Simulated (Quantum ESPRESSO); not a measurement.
# Near-edge structure at the P K edge of CdPS3 (R3), part 2 of 5

What does one-electron theory with a core hole give for the P K edge of CdPS3 (R3)?

Quantum ESPRESSO 7.5; X-ray absorption near-edge structure, plane-wave PAW LDA, one-electron final states by a Lanczos continued fraction.

So far. Step 2 (Ground state of the crystal): The mesh shows a gap of 1.66 eV, so the hole is first treated in a charged cell, without the excited electron. Step 3 (Spectrum without a core hole, P atom 9): Main maxima below 24 eV (height): 2.1 eV (2.14), 3.5 eV (2.07), 6.5 eV (1.09), 10.8 eV (0.93) and 17.1 eV (1.00). A K edge sees empty p states on the absorber.

### Step 5. Spectrum without a core hole, P atom 10

Without a hole the spectrum is the empty density of states of the right symmetry on the absorber, weighted by matrix elements. It needs only the small cell and serves as the baseline.

The absorber has 3 S at 2.05 Å (pyramidal, site symmetry 3).

The input, xspectra.in:

```
&input_xspectra
   calculation='xanes_dipole', edge='K'
   prefix='x', outdir='tmp', xiabs=4, xe0=6.1465
   xonly_plot=.false., x_save_file='xanes.sav'
   xniter=3000, xcheck_conv=20, xerror=0.005
   xcoordcrys=.false., xepsilon(1)=1, xepsilon(2)=0, xepsilon(3)=0
/
&plot
   xnepoint=413, xemin=-10, xemax=45, terminator=.true., cut_occ_states=.true.
   xgamma=0.4
/
&pseudos
   filecore='../P.wfc'
/
&cut_occ
   cut_desmooth=0.1, cut_stepl=0.05, cut_stepu=0.05, cut_ierror=1e-5
/
5 5 5 0 0 0
```

On the command line:

```console
> OMP_NUM_THREADS=1 mpirun --oversubscribe --bind-to none -np 4 xspectra.x -nk 4 -in xspectra.in > xspectra.out
```

Log:

```text
     [... banner and references ...]
Reading input_file

     calculation: xanes_dipole

     xepsilon  [cartesian coordinates]:   1.000000   0.000000   0.000000

     xonly_plot: FALSE
        => complete calculation: Lanczos + spectrum plot

     filecore (core-wavefunction file): ../P.wfc

     main plot parameters:
        cut_occ_states: TRUE
        gamma_mode:  constant
        -> using xgamma [eV]:  0.40
        xemin [eV]: -10.00
        xemax [eV]:  45.00
        xnepoint:  413
        xe0 [eV]:   6.146500 (energy zero read in input file)

[...]
Results of STEP 1 successfully written in x_save_file
     x_save_file name:
     ->  xanes.sav
     x_save_file version:  2

     ... End STEP 1 ...

     ... Begin STEP 2 ...

     The spectrum is calculated using the following parameters:
        xe0 [eV]:    6.1465
        the occupied states are elimintate from the spectrum
        xemin [eV]: -10.00
        xemax [eV]:  45.00
        xnepoint:  413
        constant broadening parameter [eV]:    0.400
        Core level energy [eV]:  -2146.
         (from electron binding energy of neutral atoms in X-ray data booklet)

     Cross-section successfully written in xanes.dat

     ... End STEP 2 ...

                                END JOB XSpectra
```

The job ended after 2.7 min (4 MPI ranks of Arm Neoverse V2, shared host; peak memory 0.43 GiB; 11 min of CPU time).

The P K spectrum, P atom 10, no core hole (energy from the lowest empty level; intensity scaled to a mean of 1 over the first 20 eV; the points at xe0, where the cut of filled states can leave a spike, are interpolated; polarised curves are means over the symmetry-equivalent atoms):

| E (eV) | isotropic | ε ⊥ c | ε ∥ c |
| --- | --- | --- | --- |
| -2.00 | 0.06 | 0.06 | 0.07 |
| -1.25 | 0.09 | 0.08 | 0.10 |
| -0.50 | 0.14 | 0.12 | 0.16 |
| 0.25 | 0.27 | 0.24 | 0.35 |
| 1.00 | 0.81 | 0.67 | 1.09 |
| 1.75 | 2.04 | 1.61 | 2.91 |
| 2.50 | 1.99 | 1.90 | 2.17 |
| 3.25 | 1.84 | 2.29 | 0.95 |
| 4.00 | 1.29 | 1.59 | 0.69 |
| 4.75 | 1.08 | 1.10 | 1.04 |
| 5.50 | 0.75 | 0.72 | 0.82 |
| 6.25 | 0.98 | 1.02 | 0.92 |
| 7.00 | 1.04 | 1.11 | 0.89 |
| 7.75 | 0.90 | 0.93 | 0.84 |
| 8.50 | 0.85 | 0.84 | 0.88 |
| 9.25 | 0.86 | 0.89 | 0.81 |
| 10.00 | 0.94 | 0.98 | 0.88 |
| 10.75 | 0.93 | 0.96 | 0.86 |
| 11.50 | 0.91 | 0.89 | 0.94 |
| 12.25 | 0.80 | 0.70 | 0.98 |
| 13.00 | 0.78 | 0.73 | 0.87 |
| 13.75 | 0.82 | 0.82 | 0.83 |
| 14.50 | 0.80 | 0.79 | 0.82 |
| 15.25 | 0.81 | 0.81 | 0.81 |
| 16.00 | 0.85 | 0.81 | 0.93 |
| 16.75 | 0.92 | 0.92 | 0.93 |
| 17.50 | 0.91 | 0.91 | 0.91 |
| 18.25 | 0.86 | 0.81 | 0.96 |
| 19.00 | 0.87 | 0.86 | 0.89 |
| 19.75 | 0.86 | 0.88 | 0.84 |
| 20.50 | 0.78 | 0.85 | 0.65 |
| 21.25 | 0.75 | 0.79 | 0.66 |
| 22.00 | 0.77 | 0.81 | 0.68 |
| 22.75 | 0.78 | 0.77 | 0.80 |
| 23.50 | 0.84 | 0.83 | 0.86 |
| 24.25 | 0.84 | 0.85 | 0.81 |
| 25.00 | 0.84 | 0.90 | 0.74 |
| 25.75 | 0.79 | 0.86 | 0.65 |
| 26.50 | 0.79 | 0.84 | 0.68 |
| 27.25 | 0.78 | 0.87 | 0.61 |
| 28.00 | 0.76 | 0.85 | 0.59 |
| 28.75 | 0.67 | 0.70 | 0.60 |
| 29.50 | 0.70 | 0.72 | 0.66 |
| 30.25 | 0.70 | 0.76 | 0.59 |
| 31.00 | 0.68 | 0.74 | 0.54 |
| 31.75 | 0.65 | 0.70 | 0.55 |

Main maxima below 24 eV (height): 2.1 eV (2.43), 3.5 eV (1.90), 6.7 eV (1.07), 9.9 eV (0.95) and 17.1 eV (0.97). 

### Step 6. Another broadening

The final state's lifetime shortens with energy, so measured features broaden above the edge; the saved Lanczos coefficients are redrawn with a width that grows.

The input, xspectra_plot.in:

```
&input_xspectra
   calculation='xanes_dipole', edge='K'
   prefix='x', outdir='tmp', xiabs=4, xe0=6.1465
   xonly_plot=.true., x_save_file='xanes.sav'
   xniter=3000, xcheck_conv=20, xerror=0.005
   xcoordcrys=.false., xepsilon(1)=1, xepsilon(2)=0, xepsilon(3)=0
/
&plot
   xnepoint=413, xemin=-10, xemax=45, terminator=.true., cut_occ_states=.true.
   gamma_mode='variable', gamma_energy(1)=4, gamma_energy(2)=25, gamma_value(1)=0.3, gamma_value(2)=2.5
/
&pseudos
   filecore='../P.wfc'
/
&cut_occ
   cut_desmooth=0.1, cut_stepl=0.05, cut_stepu=0.05, cut_ierror=1e-5
/
5 5 5 0 0 0
```

On the command line:

```console
> OMP_NUM_THREADS=1 xspectra.x -in xspectra_plot.in > xspectra_plot.out
```

Log:

```text
     [... banner and references ...]
Reading input_file
     -------------------------------------------------------------------------

     calculation: xanes_dipole

     xonly_plot: TRUE
        => only the spectrum plot

     main plot parameters:
        cut_occ_states: TRUE
        gamma_mode:  variable
        -> first, constant up to point ( 4.00, 0.30) [eV]
        -> then, linear up to point (25.00, 2.50) [eV]
        -> finally, constant up to xemax
        xemin [eV]: -10.00
        xemax [eV]:  45.00
        xnepoint:  413
[...]
xemin [eV]: -10.00
        xemax [eV]:  45.00
        xnepoint:  413
        energy-dependent broadening parameter:
         -> first, constant up to point ( 4.00, 0.30) [eV]
         -> then, linear up to point (25.00, 2.50) [eV]
         -> finally, constant up to xemax
        Core level energy [eV]:  -2146.
         (from electron binding energy of neutral atoms in X-ray data booklet)

     Cross-section successfully written in xanes.dat

     -------------------------------------------------------------------------
                                END JOB XSpectra
     -------------------------------------------------------------------------
[key lines of the parts left out:]
Fermi level [eV]:   5.3149
```

Run time: 3.6 s. Hardware: 1 MPI rank; peak memory 0.05 GiB.

With a Lorentzian half width 0.3 eV up to 4 eV, rising linearly to 2.5 eV at 25 eV (counted from xe0, 0.8 eV below the zero used here), the maxima are 2.1 eV (2.75), 3.5 eV (2.05) and 6.7 eV (1.01).

### Step 7. Reference energy of the cell

The photon energy needs a difference of total energies, so the cell and mesh of the coming hole run are first run without a hole.

The input, scf.in:

```
&control
   calculation='scf', prefix='x', pseudo_dir='../pp', outdir='tmp', tprnfor=.true.
/
&system
   ibrav=0, nat=10, ntyp=3, nbnd=39
   ecutwfc=40, ecutrho=560
   occupations='fixed'
/
&electrons
   conv_thr=1.0e-07, electron_maxstep=120
   mixing_beta=0.5
/
ATOMIC_SPECIES
Cd 1.0 Cd.lda-n-kjpaw.UPF
S 1.0 S.lda-nl-kjpaw.UPF
P 1.0 P.lda-nl-kjpaw.UPF
CELL_PARAMETERS angstrom
  3.11200000 5.39014211 0.00000000
  -3.11200000 5.39014211 0.00000000
  0.00000000 -3.59342808 6.49666667
ATOMIC_POSITIONS crystal
Cd   0.67131333 0.67131333 0.01394000
Cd   0.32910000 0.32910000 0.98730000
S    0.60610000 0.90490000 0.74130000
S    0.90490000 0.23030000 0.74130000
S    0.23030000 0.60610000 0.74130000
S    0.39650000 0.09870000 0.26030000
S    0.09870000 0.76510000 0.26030000
S    0.76510000 0.39650000 0.26030000
P    0.94236667 0.94236667 0.82710000
P    0.05666667 0.05666667 0.17000000
K_POINTS automatic
4 4 4 0 0 0
```

On the command line:

```console
> OMP_NUM_THREADS=1 mpirun --oversubscribe --bind-to none -np 4 pw.x -nk 4 -in scf.in > scf.out
```

Log:

```text
     [... banner and references ...]
[banner, memory and clock lines left out]
using ibrav=0 with symmetry is DISCOURAGED, use correct ibrav instead

     G-vector sticks info

     bravais-lattice index     =            0
     lattice parameter (alat)  =      11.7617  a.u.
     unit-cell volume          =    1470.8114 (a.u.)^3
     number of atoms/cell      =           10
     number of atomic types    =            3
     number of electrons       =        70.00
[...]
Forces acting on atoms (cartesian axes, Ry/au):

     atom    1 type  1   force =     0.00000000    0.00000000    0.00135442
     atom    2 type  1   force =     0.00000000    0.00000000    0.00057571
     atom    3 type  2   force =    -0.00529310   -0.01065110    0.00255071
[...]
atom    9 type  3   force =     0.00000000    0.00000000    0.00438231
     atom   10 type  3   force =     0.00000000    0.00000000    0.01418793

     Total force =     0.032811     Total SCF correction =     0.000049

     XML data file, charge density, pseudopotentials, collected wavefunctions
[key lines of the parts left out:]
!    total energy              =   -1233.05291221 Ry
convergence has been achieved in  11 iterations
```

It took 33 s on 4 MPI ranks; peak memory 0.46 GiB; 2.2 min of CPU time.

Reference energy: -387748.490 eV with the cores included.

### Step 8. The atom with a core hole

The frozen core must hold the hole, so the absorber gets a data set of its own.

The input, P.lda-nl-kjpaw-1sch.ld1.in:

```
&input
   title='P', zed=15., rel=1, iswitch=3, dft='PZ',
   config='1s1 2s2 2p6 3s2 3p4 3d-1'
/
&inputp
   file_pseudopw='P.lda-nl-kjpaw-1sch.UPF', author='',
   lpaw=.true.,
   pseudotype=3,
   lloc=2,
   which_augfun='PSQ',
   rmatch_augfun_nc=.true.,
   nlcc=.true.,
   new_core_ps=.true.,
   rcore=1.5,
   tm=.true.,
   zval=6,
   lgipaw_reconstruction=.true., use_paw_as_gipaw=.true.
/
5
3S  1  0  2.00  0.00  1.50  1.80  0.0
3S  1  0  0.00  6.00  1.50  1.80  0.0
3P  2  1  4.00  0.00  1.50  1.80  0.0
3P  2  1  0.00  3.00  1.50  1.80  0.0
3D  3  2  0.00  1.50  1.70  1.70  0.0
```

On the command line:

```console
> ld1.x < P.lda-nl-kjpaw-1sch.ld1.in > P.lda-nl-kjpaw-1sch.ld1.out
```

Log:

```text
     [... banner and references ...]
PAW data will be used for GIPAW calculation
     --------------------------- All-electron run ----------------------------

     P
     scalar relativistic calculation

     atomic number is 15.00
     dft =PZ   lsd =0 sic =0 latt =0  beta=0.20 tr2=1.0E-14
     Exchange-correlation= PZ
                           (   1   1   0   0   0   0   0)
     mesh =1147 r(mesh) = 101.18493 a.u. xmin = -7.00 dx = 0.01250
     1 Ry =  13.60569312 eV, c = 137.03599908

     n l     nl                  e(Ry)          e(Ha)          e(eV)
     1 0     1S 1( 1.00)      -163.7763       -81.8882     -2228.2904
     2 0     2S 1( 2.00)       -14.8220        -7.4110      -201.6636
     2 1     2P 1( 6.00)       -11.5412        -5.7706      -157.0255
[...]
final scf error:  6.1E-15 reached in  27 iterations

     Etot =    -523.851465 Ry,    -261.925733 Ha,   -7127.362277 eV

     Ekin =     524.435591 Ry,     262.217796 Ha,    7135.309719 eV
     Encl =   -1280.050282 Ry,    -640.025141 Ha,  -17415.971312 eV
     Eh   =     268.339710 Ry,     134.169855 Ha,    3650.947742 eV
     Exc  =     -36.576485 Ry,     -18.288242 Ha,    -497.648426 eV

     normalization and overlap integrals

     s(1S/1S) =  1.000000  <r> =   0.1019  <r2> =    0.0139  r(max) =   0.0667
     s(1S/2S) = -0.000983
     s(1S/3S) = -0.000305
     s(2S/2S) =  1.000000  <r> =   0.4946  <r2> =    0.2911  r(max) =   0.4033
     s(2S/3S) = -0.000162
     s(2P/2P) =  1.000000  <r> =   0.4452  <r2> =    0.2476  r(max) =   0.3261
     s(2P/3P) = -0.000118
     s(3S/3S) =  1.000000  <r> =   1.7332  <r2> =    3.5039  r(max) =   1.4433
     s(3P/3P) =  1.000000  <r> =   2.0637  <r2> =    5.1366  r(max) =   1.5951

[...]
final scf error:  6.1E-15 reached in  27 iterations

     Etot =    -523.851465 Ry,    -261.925733 Ha,   -7127.362277 eV

     Ekin =     524.435591 Ry,     262.217796 Ha,    7135.309719 eV
     Encl =   -1280.050282 Ry,    -640.025141 Ha,  -17415.971312 eV
     Eh   =     268.339710 Ry,     134.169855 Ha,    3650.947742 eV
     Exc  =     -36.576485 Ry,     -18.288242 Ha,    -497.648426 eV

     normalization and overlap integrals

     s(1S/1S) =  1.000000  <r> =   0.1019  <r2> =    0.0139  r(max) =   0.0667
     s(1S/2S) = -0.000983
     s(1S/3S) = -0.000305
     s(2S/2S) =  1.000000  <r> =   0.4946  <r2> =    0.2911  r(max) =   0.4033
     s(2S/3S) = -0.000162
     s(2P/2P) =  1.000000  <r> =   0.4452  <r2> =    0.2476  r(max) =   0.3261
     s(2P/3P) = -0.000118
     s(3S/3S) =  1.000000  <r> =   1.7332  <r2> =    3.5039  r(max) =   1.4433
     s(3P/3P) =  1.000000  <r> =   2.0637  <r2> =    5.1366  r(max) =   1.5951

     ------------------------ End of All-electron run ------------------------

     ---------------------- Testing the pseudopotential ----------------------

     P
     scalar relativistic calculation

     atomic number is 15.00   valence charge is  6.00
     dft = SLA  PZ   NOGX NOGC   lsd =0 sic =0 latt =0  beta=0.20 tr2=1.0E-14
     mesh =1147 r(mesh) = 101.18493 xmin = -7.00 dx = 0.01250

     n l     nl             e AE (Ry)        e PS (Ry)    De AE-PS (Ry)
     1 0     3S   1( 2.00)       -1.21171       -1.21172        0.00000
     2 1     3P   1( 4.00)       -0.53096       -0.53096        0.00000

     eps = 6.0E-15  iter =  3

     Etot =    -523.851465 Ry,    -261.925733 Ha,   -7127.362277 eV
     Etotps =   -51.540370 Ry,     -25.770185 Ha,    -701.242461 eV

     Ekin =      26.292594 Ry,      13.146297 Ha,     357.728964 eV
     Encl =     -58.025699 Ry,     -29.012850 Ha,    -789.479861 eV
     Ehrt =      16.769217 Ry,       8.384609 Ha,     228.156827 eV
     Ecxc =     -36.576482 Ry,     -18.288241 Ha,    -497.648392 eV
     (Ecc =      -0.385218 Ry,      -0.192609 Ha,      -5.241152 eV)

     ---------------------- End of pseudopotential test ----------------------
```

Elapsed: 0.59 s, on 1 MPI rank; peak memory 0.16 GiB.

Removing the core electron and adding it to the valence shell costs the free atom 2145.9 eV.

### Step 9. Cell with FCH, P atom 9

The holes are 6.2 Å apart. The excited electron is left out and a uniform background balances the charge.

Changes to scf.in since step 7:

```diff
@@ -4,5 +4,6 @@
 &system
-   ibrav=0, nat=10, ntyp=3, nbnd=39
+   ibrav=0, nat=10, ntyp=4, nbnd=39
    ecutwfc=40, ecutrho=560
    occupations='fixed'
+   tot_charge=1
 /
@@ -15,2 +16,3 @@
 S 1.0 S.lda-nl-kjpaw.UPF
+P0 1.0 P.lda-nl-kjpaw-1sch.UPF
 P 1.0 P.lda-nl-kjpaw.UPF
@@ -29,3 +31,3 @@
 S    0.76510000 0.39650000 0.26030000
-P    0.94236667 0.94236667 0.82710000
+P0   0.94236667 0.94236667 0.82710000
 P    0.05666667 0.05666667 0.17000000
```

On the command line:

```console
> OMP_NUM_THREADS=1 mpirun --oversubscribe --bind-to none -np 4 pw.x -nk 4 -in scf.in > scf.out
```

Log:

```text
     [... banner and references ...]
[banner, memory and clock lines left out]
using ibrav=0 with symmetry is DISCOURAGED, use correct ibrav instead

     G-vector sticks info

     bravais-lattice index     =            0
     lattice parameter (alat)  =      11.7617  a.u.
     unit-cell volume          =    1470.8114 (a.u.)^3
     number of atoms/cell      =           10
     number of atomic types    =            4
     number of electrons       =        70.00
     number of Kohn-Sham states=           39
     kinetic-energy cutoff     =      40.0000  Ry
     charge density cutoff     =     560.0000  Ry
     scf convergence threshold =      1.0E-07
     mixing beta               =       0.5000
     number of iterations used =            8  plain     mixing
     Exchange-correlation= SLA  PZ   NOGX NOGC
                           (   1   1   0   0   0   0   0)

     celldm(1)=  11.761655  celldm(2)=   0.000000  celldm(3)=   0.000000
     celldm(4)=   0.000000  celldm(5)=   0.000000  celldm(6)=   0.000000

     crystal axes: (cart. coord. in units of alat)
               a(1) = (   0.500000   0.866025   0.000000 )
               a(2) = (  -0.500000   0.866025   0.000000 )
               a(3) = (   0.000000  -0.577350   1.043809 )

     reciprocal axes: (cart. coord. in units 2 pi/alat)
               b(1) = (  1.000000  0.577350  0.319343 )
               b(2) = ( -1.000000  0.577350  0.319343 )
               b(3) = (  0.000000 -0.000000  0.958030 )

     PseudoPot. #1 for Cd:     Pseudo is Projector augmented-wave + core cor, Zval = 12.0

     ../pp/S.lda-nl-kjpaw.UPF
     Pseudo is Projector augmented-wave + core cor, Zval =  6.0
     Shape of augmentation charge: PSQ
[...]
ethr =  4.00E-10,  avg # of iterations =  4.9

     total energy              =   -1231.96019190 Ry
     estimated scf accuracy    <       0.00000014 Ry

     iteration # 12     ecut=    40.00 Ry     beta= 0.50
     Davidson diagonalization with overlap
     c_bands:  1 eigenvalues not converged
     ethr =  1.96E-10,  avg # of iterations =  4.4

     End of self-consistent calculation

          k = 0.0000 0.0000 0.0000 (  6307 PWs)   bands (ev):

   -11.9097  -9.2164  -7.7504  -7.7504  -6.6998  -6.6998  -5.3188  -3.0849
    -2.4131  -2.4131  -2.1413  -2.1413  -2.0618  -1.9392  -1.9392  -1.9010
    -1.9010  -1.8828  -1.5505  -0.5372  -0.5372   0.7468   0.7468   1.9316
     2.3280   3.0970   3.0970   3.1461   3.3984   3.9825   3.9825   4.3583
     4.3583   5.0143   5.0143   6.5253   7.6917   8.0113   8.0113

     [... bands of 13 further k-points ...]

     highest occupied, lowest unoccupied level (ev):     5.2842    6.5253

!    total energy              =   -1231.96019194 Ry
     total all-electron energy =    -28341.454181 Ry
     estimated scf accuracy    <          9.0E-09 Ry

     The total energy is the sum of the following terms:
     one-electron contribution =    -102.39771602 Ry
     hartree contribution      =      98.05978410 Ry
     xc contribution           =     -84.21410252 Ry
     ewald contribution        =    -258.23562890 Ry
     one-center paw contrib.   =    -885.17252859 Ry

     convergence has been achieved in  12 iterations

     Forces acting on atoms (cartesian axes, Ry/au):

     atom    1 type  1   force =     0.00000000    0.00000000    0.01953721
     atom    2 type  1   force =     0.00000000    0.00000000    0.01847476
     atom    3 type  2   force =     0.00567568    0.00627809   -0.00479521
[...]
atom    9 type  3   force =     0.00000000    0.00000000   -0.02302444
     atom   10 type  4   force =     0.00000000    0.00000000    0.07193712

     Total force =     0.095167     Total SCF correction =     0.000234

     XML data file, charge density, pseudopotentials, collected wavefunctions
```

Wall time 37 s (4 MPI ranks); peak memory 0.47 GiB; 2.4 min of CPU time.

Energy with the hole: -385605.128 eV, cores included.

(Continued in part 3 of 5.)

[Banner, clock and machine lines of the logs are left out without a mark of their own.]

[Logs are printed without paths, hosts, clocks, repeated set-up lines and the standing remarks that a program may print on its own settings, such as how far it seeks lower states.]

[Hosts, paths, dates, database ids (printed as entryN), source tags and the programs' standing remarks are cut or masked in the printed files.]

[Lists of maxima count a maximum above −3 eV only where it reaches 4 % of the highest in the window and stands out from its surroundings by 2 % of it (1.5 % where it reaches 55 %); shoulders and weaker maxima are passed over, and of the rest the first, up to two pre-edge ones and the few strongest are named.]
